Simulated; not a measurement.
**CeAg (Pm-3m): a soft mode frozen in**

Aim: this structure of CeAg (Pm-3m) is to be tested for unstable modes, and one is followed downhill.

Method: DFT PBEsol, scalar-relativistic, plane waves, PAW.

Report form: the programs' logs are mostly left out.

In doubt: a part-filled 4f shell, where there is one, can sit in one of many states (steps 2, 3, 4, 6, 7, 8), so energies may not be the lowest and differences between runs may mislead; derivatives with an open 4f shell can jump between states (steps 2, 3, 4, 6, 7, 8), which bears on forces and vibrations.

## Step 1: The structure

The structure is cubic, space group Pm-3m (No. 221). Conventional cell: a = 3.653 Å, b = 3.653 Å, c = 3.653 Å, α = 90.00°, β = 90.00°, γ = 90.00°. Nearest to Ce lie 8 Ag at 3.16 Å. Ag has 8 Ce at 3.16 Å nearest. Farther neighbours are not listed.

## Step 2: Response at finite wavevector

The cell comes from relaxations at this level that are not shown. Stability and thermal properties need the whole zone. Linear response on a 4×4×4 q mesh gives force constants as far as a supercell of that size would.

input.yaml reads:

```yaml
crystal:
  lattice:
    - [3.6533761017, 0.0, 0.0]
    - [0.0, 3.6533761017, 0.0]
    - [0.0, 0.0, 3.6533761017]
  atoms:
    - { symbol: Ce, position: [0.5, 0.5, 0.5], spin: 0.93 }
    - { symbol: Ag, position: [0.0, 0.0, 0.0] }
kpoints:
  mp_grid: { grid: [12, 12, 12] }
hamiltonian:
  xc: pbesol
scf:
  occupations: { method: gaussian, width: 0.15 }
output:
  eigenvalues: true
  populations: true
magnetization:
  spin_polarized: true
phonons:
  method: dfpt
  qmesh: [4, 4, 4]
  temperatures: { t_max: 1000, t_step: 50 }
  qpath:
    path:
      - [[0.0, 0.0, 0.0], [0.0, 0.5, 0.0], [0.5, 0.5, 0.0], [0.0, 0.0, 0.0], [0.5, 0.5, 0.5], [0.0, 0.5, 0.0]]
      - [[0.5, 0.5, 0.5], [0.5, 0.5, 0.0]]
    npoints: 10
```

Launch:

```
$ dft run input.yaml --threads 8 --pin off --max-ram 14336MiB --backend cpu --events-out ev --progress --plain --runs-dir out
```

Elapsed: 9.2 min, on 8 threads of Arm Neoverse V2, shared host; peak memory 5.6 GiB.

Numbers from this step:

```yaml
magnetization: 1.012 μB
absolute_magnetization: 1.018 μB
site_moments: 0.8445, 0.01563 μB
volume_per_atom: 24.38 Å³
gap_on_the_k_mesh: 0 eV
sum_rule_residual_before_enforcement: 1.19e-4 eV/Å²
lowest_frequency_on_the_path: -51.10 cm⁻¹
point_group: m-3m
highest_frequency_on_the_path_or_at_a_solved_wavevector: 117.2 cm⁻¹
highest_optical_mode_at_the_zone_centre_no_lo_to_term: 110.2 cm⁻¹
lowest_optical_zone_centre_mode: 110.2 cm⁻¹
lowest_mode_on_the_q_mesh_acoustic_modes_at_gamma_apart: -51.1 cm⁻¹
```

Frequencies (cm⁻¹) solved at each irreducible wavevector; negative means imaginary. Frequencies by wavevector, by row:

```
q in reciprocal lattice units  star  mode 1  mode 2  mode 3  mode 4  mode 5  mode 6
                        0 0 0     1       0       0       0   110.2   110.2   110.2
                     0 0 0.25     6    39.1    39.1    53.1    98.6   103.1   103.1
                     0 0 -0.5     3    70.1    70.1    75.4    84.6    84.6    93.4
                  0 0.25 0.25    12   -29.3    52.1    65.2    88.4    96.6   112.2
                  0 0.25 -0.5    12   -33.4    33.5    67.6    84.3   105.6   112.5
                  0 -0.5 -0.5     3   -51.1   -51.1    66.6    83.4   117.2   117.2
               0.25 0.25 0.25     8    29.8    29.8    40.8     100   103.5   103.5
               0.25 0.25 -0.5    12   -25.2    34.3    66.8    82.4   103.2   110.9
               0.25 -0.5 -0.5     6    14.6    14.6    61.1    82.2   109.3   109.3
               -0.5 -0.5 -0.5     1      74      74      74    89.3    89.3    89.3
```

Interpolated from a 4×4×4 q mesh. The phonon branches at the labelled points (cm⁻¹):

```csv
point,branch 1,branch 2,branch 3,branch 4,branch 5,branch 6
Γ,0,0,0,110,110,110
halfway,39,39,53,99,103,103
X,70,70,75,85,85,93
halfway,-33,34,68,84,106,112
M,-51,-51,67,83,117,117
halfway,-29,52,65,88,97,112
Γ,0,0,0,110,110,110
halfway,30,30,41,100,104,104
R,74,74,74,89,89,89
halfway,-25,34,67,82,103,111
X,70,70,75,85,85,93
jump to R,74,74,74,89,89,89
halfway,14,14,61,82,109,109
M,-51,-51,67,83,117,117
```

Symmetry leaves 10 wavevectors to solve. The lowest mode among them, the acoustic zeros apart, lies at q = (0, -0.5, -0.5) and is imaginary, 51.1i cm⁻¹, so the energy falls along it.

## Step 3: The mode frozen in, largest atomic shift 0 Å

The mode followed lies at q = (0, -0.5, -0.5) with frequency 51.1i cm⁻¹ and is 2-fold degenerate, the softest among the wavevectors solved. At small amplitude the distorted cell has space group no. 51 by a symmetry search on the positions. The undistorted cell that holds it gives the zero of energy on the same k mesh.

System of this step: CeAg. The structure is cubic, space group Pm-3m (No. 221). Conventional cell: a = 3.653 Å, b = 3.653 Å, c = 3.653 Å, α = 90.00°, β = 90.00°, γ = 90.00°. Ce has 8 Ag at 3.16 Å nearest. Ag has 8 Ce at 3.16 Å nearest. Farther neighbours are not listed.

input.yaml reads:

```yaml
crystal:
  lattice:
    - [-3.6533761017, 0.0, 0.0]
    - [0.0, -3.6533761017, -3.6533761017]
    - [0.0, -3.6533761017, 3.6533761017]
  atoms:
    - { symbol: Ce, position: [0.5, 0.0, 0.5], spin: 0.93 }
    - { symbol: Ce, position: [0.5, 0.5, 0.0], spin: 0.93 }
    - { symbol: Ag, position: [0.0, 1.0, 0.0] }
    - { symbol: Ag, position: [0.0, 0.5, 0.5] }
kpoints:
  mp_grid: { grid: [12, 8, 8] }
hamiltonian:
  xc: pbesol
scf:
  occupations: { method: gaussian, width: 0.15 }
output:
  forces: true
  stress: true
  eigenvalues: true
  populations: true
magnetization:
  spin_polarized: true
```

The job ended after 15 s (8 threads; peak memory 1.1 GiB; 1.8 min of CPU time).

Numbers from this step:

```yaml
magnetization: 2.020 μB
absolute_magnetization: 2.032 μB
site_moments: 0.8423, 0.8423, 0.01556, 0.01556 μB
pressure: -0.01718 GPa
energy_from_the_undistorted_cell: 0 meV/atom
```

The cell carries a net spin moment of 2.02 μB and an absolute one of 2.03 μB.

## Step 4: The mode frozen in, largest atomic shift 0.45 Å

The atoms are moved along the unstable eigenvector, the largest shift by 0.45 Å, with the cell fixed.

input.yaml, the sections that differ from step 3:

```yaml
crystal:
  lattice:
    - [-3.6533761017, 0.0, 0.0]
    - [0.0, -3.6533761017, -3.6533761017]
    - [0.0, -3.6533761017, 3.6533761017]
  atoms:
    - { symbol: Ce, position: [0.5, -0.0689891136, 0.5], spin: 0.93 }
    - { symbol: Ce, position: [0.5, 0.5689891136, 0.0], spin: 0.93 }
    - { symbol: Ag, position: [0.0, 1.0870969872, 0.0] }
    - { symbol: Ag, position: [0.0, 0.4129030128, 0.5] }
# kpoints, hamiltonian, scf, output, magnetization: as in step 3
```

It took 22 s on 8 threads; peak memory 1.4 GiB; 2.8 min of CPU time.

This step gave:

```yaml
magnetization: 1.533 μB
absolute_magnetization: 1.550 μB
site_moments: 0.6867, 0.6867, 0.003826, 0.003826 μB
pressure: -3.514 GPa
energy_from_the_undistorted_cell: -42.05 meV/atom
```

The energy, extrapolated to zero smearing, is -42.05 meV/atom against the undistorted cell.

The run ends at a pressure of -3.51 GPa, with forces up to 0.16 eV/Å.

## Step 5: Energy along the mode, all amplitudes (two of the runs are shown above)

An imaginary frequency means negative curvature, so the energy should fall and then rise again as anharmonic terms take over.

Numbers from this step:

```yaml
depth_at_the_lowest_point_sampled: 42.05 meV/atom
largest_atomic_shift_at_that_point: 0.45 Å
```

Table of energy from the parent by largest atomic shift:

```
largest atomic shift (Å)  energy from the parent (meV/atom)
                   0.000                                  0
                   0.040                             -0.827
                   0.080                              -3.24
                   0.140                              -9.40
                   0.220                              -20.7
                   0.320                              -35.6
                   0.450                              -42.0
                   0.600                              -10.2
```

Displacement at unit largest shift by atom:

```csv
atom,x (Å),y (Å),z (Å),size
Ce1,0.000,0.560,0.560,0.792
Ce2,0.000,-0.560,-0.560,0.792
Ag3,0.000,-0.707,-0.707,1.000
Ag4,0.000,0.707,0.707,1.000
```

The lowest of the steps tried is at 0.45 Å, 42.0 meV/atom below the parent; the bottom of the well need not coincide with a step.

## Step 6: Relaxation from the frozen mode

Starting from the lowest point found, all atoms and the cell are let go, so that strain and other modes of the same symmetry can join in.

Changes to input.yaml since step 4:

```diff
@@ -23 +23,6 @@
   spin_polarized: true
+relax:
+  adjacent_minimum: "off"
+  f_tol: 0.002
+  max_steps: 120
+  cell: { stress_tol: 0.03 }
```

Wall time 4.3 min (8 threads); peak memory 1.5 GiB; 33 min of CPU time.

Step by step:

| step | energy less that of the first step (eV) | largest force component (eV/Å) | pressure (GPa) | volume (Å³) |
| --- | --- | --- | --- | --- |
| 1 | 0.0000 | 0.1166 | -3.51 | 97.52 |
| 2 | -0.1668 | 0.2013 | 0.05 | 91.11 |
| 3 | -0.2657 | 0.1483 | 1.88 | 87.18 |
| 4 | -0.2947 | 0.0603 | 0.33 | 88.85 |
| 5 | -0.2976 | 0.0156 | -0.27 | 89.25 |
| 6 | -0.3003 | 0.0219 | -0.26 | 89.00 |
| 7 | -0.3035 | 0.0211 | -0.29 | 88.75 |
| 8 | -0.3223 | 0.0266 | -0.32 | 87.20 |
| 9 | -0.3287 | 0.0131 | -0.40 | 86.60 |
| 10 | -0.3363 | 0.0315 | -0.29 | 84.47 |
| 11 | -0.3383 | 0.0069 | -0.01 | 84.70 |
| 12 | -0.3383 | 0.0040 | -0.02 | 84.75 |
| 13 | -0.3383 | 0.0006 | 0.00 | 84.74 |
| 14* | -0.3376 | 0.0006 | 0.01 | 84.74 |
| 15 | -0.3376 | 0.0017 | 0.00 | 84.71 |
| 16* | -0.3376 | 0.0017 | 0.00 | 84.71 |

Relaxation steps marked * repeat the geometry before them on a plane-wave basis chosen anew for their cell, so energy and pressure can jump there.

Forces are held to the 8 operations that the run works with; a distortion that breaks them can't arise in this run.

| cell as run | before | after | change |
| --- | --- | --- | --- |
| a (Å) | 3.653 | 3.092 | -15.4 % |
| b (Å) | 5.167 | 5.704 | +10.4 % |
| c (Å) | 5.167 | 4.803 | -7.0 % |
| volume (Å³/atom) | 24.38 | 21.18 | -13.1 % |

The atoms that moved most (Å, as changes of fractional coordinates times the final cell):

| atom | dx | dy | dz | length |
| --- | --- | --- | --- | --- |
| Ce2 | 0.000 | -0.143 | -0.143 | 0.202 |
| Ce1 | 0.000 | 0.143 | 0.143 | 0.202 |
| Ag4 | 0.000 | 0.115 | 0.115 | 0.162 |
| Ag3 | 0.000 | -0.115 | -0.115 | 0.162 |

This step gave:

- magnetization: 0.6378 μB
- absolute magnetization: 0.6406 μB
- site moments: 0.2632, 0.2632, 0.005161, 0.005161 μB
- pressure: -0.004840 GPa
- volume per atom: 21.18 Å³

The distorted start has space group Pmma; the relaxation ends in Pmma.

## Step 7: The new phase in its own primitive cell

The relaxed structure is symmetrised, reduced to its primitive cell and relaxed tightly, as its phonons need.

input.yaml, the sections that differ from step 6:

```yaml
crystal:
  lattice:
    - [4.8026264891, 0.0, 0.0]
    - [0.0, 3.0920101501, 0.0]
    - [0.0, 0.0, 5.7043395692]
  atoms:
    - { symbol: Ce, position: [0.25, 0.5, 0.6455613478], spin: 0.29 }
    - { symbol: Ce, position: [0.75, 0.5, 0.3544386522], spin: 0.29 }
    - { symbol: Ag, position: [0.75, 0.0, 0.8655736657] }
    - { symbol: Ag, position: [0.25, 0.0, 0.1344263343] }
kpoints:
  mp_grid: { grid: [10, 14, 8] }
relax:
  adjacent_minimum: "off"
  f_tol: 0.001
  max_steps: 60
  cell: { stress_tol: 0.01 }
# hamiltonian, scf, output, magnetization: as in step 6
```

Run time: 2.2 min. Hardware: 8 threads; peak memory 1.7 GiB; 17 min of CPU time.

Relaxation path:

```csv
step,energy less that of the first step (eV),largest force component (eV/Å),pressure (GPa),volume (Å³)
1,0.0000,0.0017,-0.03,84.71
2,0.0000,0.0043,0.01,84.65
3,-0.0001,0.0032,0.02,84.60
4,0.0000,0.0043,-0.08,84.66
5,-0.0001,0.0010,0.00,84.60
6,-0.0001,0.0000,0.00,84.59
7*,-0.0001,0.0000,0.00,84.59
```

Relaxation steps marked * repeat the geometry before them on a plane-wave basis chosen anew for their cell, so energy and pressure can jump there. Relaxation step 4 was tried and not accepted.

Forces are held to the 8 operations that the run works with; a distortion that breaks them can't arise in this run.

| conventional cell, symmetrised | before | after | change |
| --- | --- | --- | --- |
| a (Å) | 4.803 | 4.805 | +0.0 % |
| b (Å) | 3.092 | 3.084 | -0.3 % |
| c (Å) | 5.704 | 5.710 | +0.1 % |
| volume (Å³/atom) | 21.18 | 21.15 | -0.1 % |

The relaxed structure:

```xyz
4
Lattice="4.8046 0.0000 0.0000 0.0000 3.0835 0.0000 0.0000 0.0000 5.7096" Properties=species:S:1:pos:R:3 pbc="T T T"
Ce    1.2011    1.5418    3.6837
Ce    3.6034    1.5418    2.0259
Ag    3.6034    0.0000    4.9442
Ag    1.2011    0.0000    0.7654
```

Numbers from this step:

```yaml
magnetization: 0.5273 μB
absolute_magnetization: 0.5298 μB
site_moments: 0.2188, 0.2188, 0.004153, 0.004153 μB
pressure: 2.24e-4 GPa
volume_per_atom: 21.15 Å³
```

The largest force component left is 0.034 meV/Å and the pressure is 0.000 GPa, within the tolerances set. The cell now holds 21.15 Å³/atom.

## Step 8: Modes of the new phase, k-mesh 10×14×8

A relaxed structure may still be a saddle point, so its zone-centre modes are computed. No field response is asked, since the mesh shows no gap.

input.yaml, the sections that differ from step 7:

```yaml
crystal:
  lattice:
    - [4.8045704293, 0.0, 0.0]
    - [0.0, 3.0835422313, 0.0]
    - [0.0, 0.0, 5.7096079325]
  atoms:
    - { symbol: Ce, position: [0.25, 0.5, 0.6451722758], spin: 0.24 }
    - { symbol: Ce, position: [0.75, 0.5, 0.3548277242], spin: 0.24 }
    - { symbol: Ag, position: [0.75, 0.0, 0.8659487824] }
    - { symbol: Ag, position: [0.25, 0.0, 0.1340512176] }
output:
  eigenvalues: true
  populations: true
phonons:
  method: dfpt
# kpoints, hamiltonian, scf, magnetization: as in step 7
# relax: removed
```

Wall time 3.3 min (8 threads); peak memory 4.7 GiB; 24 min of CPU time.

This step gave:

| Quantity | Value |
| --- | --- |
| sum-rule residual before enforcement | 9.78e-5 eV/Å² |
| point group | mmm |
| highest optical mode at the zone centre (no LO-TO term) | 156.9 cm⁻¹ |
| lowest optical zone-centre mode | 59.6 cm⁻¹ |

Patterns of degenerate modes are one choice out of their space. The modes at Γ (shares of kinetic energy by element, %):

```csv
mode,frequency (cm⁻¹),symmetry,Ce %,Ag %
1,0.0,acoustic,56,44
2,0.0,acoustic,57,43
3,0.0,acoustic,57,43
4,59.6,B2g,84,16
5,78.9,B3g,6,94
6,94.7,B3g,94,6
7,102.0,Ag,64,36
8,105.0,B2u,44,56
9,128.6,B3u,44,56
10,136.1,Ag,36,64
11,140.3,B1u,44,56
12,156.9,B2g,16,84
```

Displacements in mode 4 (59.6 cm⁻¹), the largest set to 1:
```
Ce1  1.00  0.00  0.00
Ce2 -1.00  0.00  0.00
Ag3  0.50  0.00  0.00
Ag4 -0.50  0.00  0.00
```

Displacements in mode 11 (140.3 cm⁻¹), the largest set to 1:
```
Ce1  0.00  0.00 -0.77
Ce2  0.00  0.00 -0.77
Ag3  0.00  0.00  1.00
Ag4  0.00  0.00  1.00
```

Before it was imposed, the acoustic sum rule was missed by 9.8e-5 eV/Å². Small misses are needed for a sound result but don't prove that mesh and cutoff are converged. The lowest optical mode is real, 59.6 cm⁻¹.

## Step 9: Outcome

| Item | Value |
| --- | --- |
| unstable mode of the parent | q = (0, -0.5, -0.5), 51i cm⁻¹ |
| depth at the lowest point sampled | 42.0 meV/atom |
| largest atomic shift at that point | 0.45 Å |
| space group reached (within 0.01 Å) | Pmma |
| energy gained over the parent (first relaxation, on the mesh of the frozen mode) | 131 meV/atom |
| volume per atom, phase reached | 21.1 Å³ |
| lowest optical zone-centre mode, phase reached | 59.6 cm⁻¹ |
| highest optical mode at the zone centre (no LO-TO term), phase reached | 157 cm⁻¹ |

What this shows: Along this mode the structure falls into Pmma, 131 meV/atom below the parent. At the parent's cell the well is 42.05 meV/atom deep on the steps tried, with its lowest point at a shift of 0.45 Å. Relaxing atoms and cell changes the gain by +89.21 meV/atom against the lowest step (energies at zero smearing). Most of the total comes from this relaxation. The new phase has no imaginary mode at the zone centre of its cell; other wavevectors were not checked. Of the 3 patterns followed to their end from this parent, this one reaches the lowest energy. Each path keeps the symmetry of its pattern, so a lower phase may lie along a pattern not tried. The ferromagnetic order comes from parallel starting moments and need not be the ground state. With no gap, or one that is small against the smearing, the frequencies hang on the k mesh and the smearing, most of all near Kohn anomalies. The 4f shell is treated without a U, so valence and screening may be off. Spin-orbit coupling is left out, which can matter for the heavy elements here.

[Logs are printed without paths, hosts, clocks, repeated set-up lines and the standing remarks that a program may print on its own settings, such as how far it seeks lower states.]

[Hosts, paths, dates, database ids (printed as entryN), source tags and the programs' standing remarks are cut or masked in the printed files.]
